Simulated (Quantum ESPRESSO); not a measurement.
# FePt3 (Isoferroplatinum): one coupling from two orders, and a test

Can a spin model with one coupling foretell the energy of a further order of FePt3 (Isoferroplatinum)?

Main program and level: Quantum ESPRESSO 7.5; PBEsol; plane waves with GBRV 1.5 PBEsol potentials, no spin-orbit coupling.

## 1. The structure

The structure is cubic, space group Pm-3m (No. 221). The conventional cell has a = 3.864 Å, b = 3.864 Å, c = 3.864 Å, α = 90.00°, β = 90.00°, γ = 90.00°. Nearest to Fe lie 12 Pt at 2.73 Å. Pt has 4 Fe at 2.73 Å and 8 Pt at 2.73 Å nearest. Farther neighbours are not listed.

The cell comes from the Crystallography Open Database.

## 2. The parallel order

All energies count from this run.

pw.in reads:

```
&CONTROL
  calculation = 'scf'
  prefix = 'pwscf'
  outdir = './tmp'
  pseudo_dir = './pseudo'
  disk_io = 'nowf'
/
&SYSTEM
  ibrav = 0
  nat = 4
  ntyp = 2
  ecutwfc = 40
  ecutrho = 280
  nbnd = 43
  occupations = 'smearing'
  smearing = 'fd'
  degauss = 0.00734986
  nspin = 2
  starting_magnetization(1) = 0.175
  starting_magnetization(2) = 0
/
&ELECTRONS
  conv_thr = 8d-09
  electron_maxstep = 150
  mixing_beta = 0.3
/
ATOMIC_SPECIES
Fe     55.8450 fe_pbesol_v1.5.uspp.F.UPF
Pt    195.0840 pt_pbesol_v1.4.uspp.F.UPF
CELL_PARAMETERS angstrom
   3.8640000000    0.0000000000    0.0000000000
   0.0000000000    3.8640000000    0.0000000000
   0.0000000000    0.0000000000    3.8640000000
ATOMIC_POSITIONS crystal
Fe      0.0000000000    0.0000000000    0.0000000000
Pt      0.0000000000    0.5000000000    0.5000000000
Pt      0.5000000000    0.0000000000    0.5000000000
Pt      0.5000000000    0.5000000000    0.0000000000
K_POINTS automatic
8 8 8 0 0 0
```

Run with:

```
$ OMP_NUM_THREADS=1 mpirun -n 4 pw.x -nk 4 -in pw.in > pw.out
```

What it wrote:

```text
Program PWSCF v.7.5 starts
     [... lines left out ...]
     number of atoms/cell      =            4
     [... lines left out ...]
     number of electrons       =        64.00
     number of Kohn-Sham states=           43
     kinetic-energy cutoff     =      40.0000  Ry
     charge density cutoff     =     280.0000  Ry
     scf convergence threshold =      8.0E-09
     [... lines left out ...]
     48 Sym. Ops., with inversion, found
     [... lines left out ...]
     number of k points=    35  Fermi-Dirac smearing, width (Ry)=  0.0073
     [... lines left out ...]
     iteration # 17     ecut=    40.00 Ry     beta= 0.30
     [... lines left out ...]
     Magnetic moment per site  (integrated on atomic sphere of radius R)
     atom   1 (R=0.292)  charge= 14.7501  magn=  3.2546
     atom   2 (R=0.292)  charge= 13.9678  magn=  0.3279
     atom   3 (R=0.292)  charge= 13.9678  magn=  0.3279
     atom   4 (R=0.292)  charge= 13.9678  magn=  0.3279
     [... lines left out ...]
     the Fermi energy is    21.4301 ev
!    total energy              =    -881.91542589 Ry
     estimated scf accuracy    <          2.7E-09 Ry
     smearing contrib. (-TS)   =      -0.01058322 Ry
     [... lines left out ...]
     total magnetization       =     4.19 Bohr mag/cell
     absolute magnetization    =     4.37 Bohr mag/cell
     convergence has been achieved in  17 iterations
   JOB DONE.
```

It took 24 s on 4 MPI ranks of Intel Xeon Platinum 8488C (Sapphire Rapids), shared host; peak memory 0.46 GiB.

Spin moment in the atom's sphere by atom:

```tsv
atom	spin moment in the atom's sphere (μB)
Fe1	3.25
Pt2	0.33
Pt3	0.33
Pt4	0.33
```

Numbers from this step:

| Item | Value |
| --- | --- |
| smearing term TS | 0.1440 eV |
| magnetization | 4.194 μB |
| absolute magnetization | 4.368 μB |
| final state | ferromagnetic |

## 3. The orders used for the fit

The other orders were run with the same settings, on meshes that hold the same points. Free energies are divided by the number of Fe atoms; q is in fractions of the reciprocal vectors of the first run's cell.

```tsv
order	atoms	mesh	free energy (eV)	eV per Fe	largest moment (μB)
F +	4	8×8×8	-11999.0706	-11999.0706	3.25
AF q=(0,1/2,1/2) +-	8	8×4×8	-23998.3145	-11999.1573	3.28
```

## 4. Counting neighbours

With E = −Σ J e_i·e_j over ordered pairs of unit vectors, turning a neighbour from parallel to opposed costs 2J a Fe atom. So an order lies 2 Σ n J over the parallel one, n being the opposed neighbours in each shell.

```tsv
shell	distance (Å)	neighbours	opposed in AF q=(0,1/2,1/2) +-	opposed in AF q=(0,0,1/2) +-
J1	3.86	6	4	2
J2	5.46	12	8	8
```

Only J1 is kept, as an effective coupling that takes up all reversed shells.

## 5. Solving

```
2 × 4 × J1 = -86.6 meV    (AF q=(0,1/2,1/2) +-)
J1 = -10.82 meV
```

## 6. The test

The couplings now give the orders that were left out:

```
2 × 2 × (-10.82) = -43.3 meV    (AF q=(0,0,1/2) +-)
```

The runs themselves:

```tsv
order	atoms	mesh	free energy (eV)	eV per Fe	largest moment (μB)	over the parallel order (meV)	foretold (meV)
AF q=(0,0,1/2) +-	8	8×8×4	-23998.2815	-11999.1407	3.30	-70.1	-43.3
```

## 7. One more shell

One way to take up the miss is the next shell. Both differences then fix both couplings, and no order is left for a test.

```
2 × 4 × J1 + 2 × 8 × J2 = -86.6 meV    (AF q=(0,1/2,1/2) +-)
2 × 2 × J1 + 2 × 8 × J2 = -70.1 meV    (AF q=(0,0,1/2) +-)
J1 = -4.12 meV
J2 = -3.35 meV
```

## 8. Results

```json
{
 "effective J1 (Fe–Fe at 3.86 Å)": "-10.8 meV",
 "largest miss on the orders left out": "27 meV",
 "J1 with two shells": "-4.12 meV",
 "J2 with two shells": "-3.35 meV"
}
```

What this shows: The model misses the order left out by 27 meV, 31 % of the largest energy difference, so it fails: these couplings alone don't describe the crystal. With the next shell added the couplings are J1 = -4.12 and J2 = -3.35 meV, untested. The largest moment changes by 1.5 % between the orders. Shells that were dropped are folded into the couplings or show in the miss. The smearing terms TS of the orders run from 109 to 144 meV a seeded atom, so the differences would change at a smaller width: an order with a larger TS is lowered more by the smearing. Energies are free energies at an electronic temperature of 1160 K, which lowers moments and differences where the moments are itinerant.

[Logs and program files are shortened in this print: banners, set-up blocks, solver, clock and traceback lines can be left out without a mark of their own.]

[Logs are printed without paths, hosts, clocks, repeated set-up lines and the standing remarks that a program may print on its own settings, such as how far it seeks lower states.]

[Hosts, paths, dates, database ids (printed as entryN), source tags and the programs' standing remarks are cut or masked in the printed files.]

[Where a cell is said to come from a database of computed structures, the database is the Materials Project.]
